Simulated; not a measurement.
# Screening in Cs2LiLaBr6 (Fm-3m), part 2 of 2

Aim: the electronic dielectric constant of Cs2LiLaBr6 (Fm-3m) by perturbation theory, a sum over states and the RPA step of G0W0.

Linear response on PBE, plane waves, PAW. Known limits of the many-body steps: not at the basis limit; f levels unsure; no spin-orbit coupling; coarse k mesh.

So far. Step 2 (Response to a homogeneous field): One over ε∞ averages 0.32, somewhat over the quarter of exact exchange in PBE0. Step 3 (Independent-particle spectrum): The sum gives ε∞ = 3.51 without local fields.

**3. Independent-particle spectrum (continued)**

Level of this step: independent-particle optics on PBE, plane waves, PAW; PAW set soft_1.

The loss function, xx=yy=zz has structure finer than the step of the table below, so its rows give means over 1 eV, whole bins alone (the curve runs from 0 to 25 eV). Peaks (eV: height): 16.4: 1.08, 18.4: 1.76, 20.3: 2.60, 22.3: 2.65.

Independent particles, no local fields, Gaussian width 0.2 eV. Table of loss function, xx=yy=zz by photon energy; means over each step:

photon energy (eV), loss function, xx=yy=zz and a bar:
```
        3       0.00 
        4       0.02 
        5       0.11 #
        6       0.10 #
        7       0.17 ##
        8       0.27 ####
        9       0.40 #####
       10       0.33 ####
       11       0.37 #####
       12       0.44 ######
       13       0.35 #####
       14       0.36 #####
       15       0.59 ########
       16       0.98 #############
       17       0.85 ############
       18       1.61 ######################
       19       1.01 ##############
       20       1.43 ###################
       21       1.73 ########################
       22       2.21 ##############################
       23       2.17 #############################
       24       1.30 ##################
```

Independent particles, no local fields, Gaussian width 0.2 eV. Table of ε₁, xx=yy=zz by photon energy:

```
photon energy (eV)  ε₁, xx=yy=zz
                 0          3.51
                 1          3.56
                 2          3.74
                 3          4.14
                 4          5.32
                 5          4.57
                 6          4.59
                 7          2.62
                 8          1.44
                 9         0.601
                10          1.52
                11         0.816
                12         0.812
                13         1.000
                14         0.724
                15        -0.860
                16        -0.106
                17       -0.0409
                18        0.0397
                19         0.508
                20        -0.447
                21         0.257
                22         0.107
                23         0.240
                24         0.330
                25         0.445
```

**4. RPA screening from the G0W0 run**

G0W0 replaces the xc potential by the self-energy, built once from these orbitals. Only a window of levels is corrected, while the sums run over the empty bands that the input names. This step takes PAW set soft_1 files.

This step: G0W0 on PBE, plane waves, PAW; PAW set soft_1.

File input.yaml:

```yaml
crystal:
  lattice:
    - [0.0, 5.7260410873, 5.7260410873]
    - [5.7260410873, 0.0, 5.7260410873]
    - [5.7260410873, 5.7260410873, 0.0]
  atoms:
    - { symbol: Cs, position: [0.75, 0.75, 0.75] }
    - { symbol: Cs, position: [0.25, 0.25, 0.25] }
    - { symbol: Li, position: [0.5, 0.5, 0.5] }
    - { symbol: La, position: [0.0, 0.0, 0.0] }
    - { symbol: Br, position: [0.744289, 0.255711, 0.255711] }
    - { symbol: Br, position: [0.255711, 0.255711, 0.744289] }
    - { symbol: Br, position: [0.255711, 0.744289, 0.744289] }
    - { symbol: Br, position: [0.255711, 0.744289, 0.255711] }
    - { symbol: Br, position: [0.744289, 0.255711, 0.744289] }
    - { symbol: Br, position: [0.744289, 0.744289, 0.255711] }
kpoints:
  mp_grid: { grid: [2, 2, 2] }
hamiltonian:
  xc: pbe
  pseudopotentials: { kind: paw, paw: { folder: soft_1 } }
scf:
  occupations: { method: fixed }
gw:
  n_empty_bands: 983
  ecut_chi: 110.0
  qp_bands: [v3, c3]
  qp_kpoints: band_edges
  screening: { model: contour_deformation }
```

Run with:

```sh
$ dft run input.yaml --threads 2 --pin off --max-ram 92160MiB --backend cuda --events-out ev --progress --plain --runs-dir out --devices 1 --max-vram 13GiB
```

Numbers of over 12 decimals in the logs are rounded to 6 here.

Log:

```text
GPUs: using 1 of 1 available (devices: 1).
[...]
GPU FFT provider: cuFFT
GPU libraries: cuBLAS 13.8.2, cuFFT 12.4.0, cuSOLVER 12.3.4
Crystal: 10 atoms, lattice volume = 375.486 Å³
Basis set: ecut = 420 eV, 7391 PW (Γ)
Bands: 47, of which v1, the nominal top of the filled ones, is band 37 counted from 1 (36 counted from 0)
Symmetry: 48 space group operations
[...]
k-points: 3 of 8
[...]
2    36      1.7335   -19.4380     2.2476   -15.7938  0.7802     0.3040     0.3369  root
     2    37      2.1334   -19.5750     2.3128   -15.8306  0.7803     0.6672     0.7018  root
     2    38      5.9559   -19.7601   -10.7572   -33.6511  0.6607     9.9882     9.0897  root ?
     2    39      5.9989   -19.9950   -10.6251   -33.7591  0.6622    10.0248     9.1379  root ?
     2    40      5.9989   -19.9950   -10.6251   -33.7591  0.6622    10.0248     9.1379  root ?
[key lines of the parts left out:]
SCF converged after 11 iterations
Free energy (F): -34514.672491 eV
Fermi energy:    2.148302 eV
```

Run time: 19 s. Hardware: 1 × NVIDIA H100 80GB HBM3 (shared by 6 runs) with 2 threads of AMD EPYC 7R13 (Zen 3), shared host; peak memory 2 GiB.

Numbers from this step:

* bands summed: 1020
* RPA ε∞ on this mesh (eigenvalues): 2.986, 2.986, 2.986
* plane waves in the screening matrix: 941
* G0W0 gap on the mesh: 8.353 eV
* k of the valence top: 0, 0, 0
* k of the conduction bottom: 0, 0, 0
* starting gap on the mesh: 3.795 eV
* least direct G0W0 gap on the computed points: 8.353 eV

The gap on the mesh goes from 3.79 eV to 8.35 eV, a correction of +4.56 eV. The program marks an edge row as in doubt. Between the two edge states, bare exchange in place of the xc potential would open the gap by 17.51 eV, and correlation takes back 12.95 eV.

Mean over the mesh in bins of 0.25 1/Å. The static inverse dielectric function, diagonal by length of q+G:

| length of q+G (Å⁻¹) | static inverse dielectric function, diagonal |
| --- | --- |
| 0.51 | 0.401 |
| 0.78 | 0.449 |
| 0.95 | 0.497 |
| 1.26 | 0.562 |
| 1.54 | 0.633 |
| 1.74 | 0.677 |
| 2.03 | 0.74 |
| 2.28 | 0.783 |
| 2.49 | 0.814 |
| 2.78 | 0.847 |
| 2.99 | 0.867 |
| 3.22 | 0.886 |
| 3.50 | 0.905 |
| 3.74 | 0.920 |
| 3.98 | 0.934 |
| 4.25 | 0.947 |
| 4.51 | 0.957 |
| 4.77 | 0.966 |
| 5.02 | 0.973 |
| 5.24 | 0.979 |

**5. The values together**

Times are wall times on 1 × NVIDIA H100 80GB HBM3 (shared by 6 runs) with 2 threads of AMD EPYC 7R13 (Zen 3), shared host, good to a factor of about two.

| method | mesh | ε∞, low | middle | high | mean | time |
| --- | --- | --- | --- | --- | --- | --- |
| perturbation theory (local fields and xc kernel) | 4×4×4 | 3.14 | 3.14 | 3.14 | 3.14 | 28 s |
| sum over states (no local fields) | 4×4×4 | 3.51 | 3.51 | 3.51 | 3.51 | 36 s |
| RPA with local fields, on the GW mesh | 2×2×2 | 2.99 | 2.99 | 2.99 | 2.99 | 19 s |

**6. Outcome**

- perturbation theory (local fields and xc kernel): 3.14, 3.14, 3.14
- sum over states (no local fields): 3.51, 3.51, 3.51
- RPA with local fields, on the GW mesh: 2.99, 2.99, 2.99

What this shows: Mean Born effective charge: Cs1 1.34, Li3 1.52, La4 3.60, Br5 -1.30 e. The most distinct maxima of the ε₂, xx=yy=zz lie at 5.0, 7.0, 10.5, 14.2 and 19.6 eV, the highest at 7 eV. Distinct peaks of the loss function, xx=yy=zz stand at 16.4, 18.4, 20.3 and 22.3 eV; the one at 22.3 eV is strongest. The sum without local fields gives 3.51 in the mean against 3.14 by perturbation theory; local fields lower ε∞ and the xc kernel gives part of it back, though the sum also carries the error of its own mesh. The RPA values on the 2×2×2 mesh average 0.95 times those of perturbation theory (means 2.99 and 3.14). Without the xc kernel RPA should lie a little lower, as the mean does. PBE usually puts the gap too low, which tends to raise ε∞. Ions are clamped, so the lattice part of the static constant is not in these numbers.

[Paths, hosts, dates, memory and timing lines, banners, echoed tables and standing remarks are left out of the program output.]

[Logs are printed without paths, hosts, clocks, repeated set-up lines and the standing remarks that a program may print on its own settings, such as how far it seeks lower states.]

[Runs of the session that timed out or met a known fault of the program may be left out.]

[Cells called generated may have been cut or substituted from an entry of the Crystallography Open Database or the Materials Project.]

[Hosts, paths, dates, database ids (printed as entryN), source tags and the programs' standing remarks are cut or masked in the printed files.]
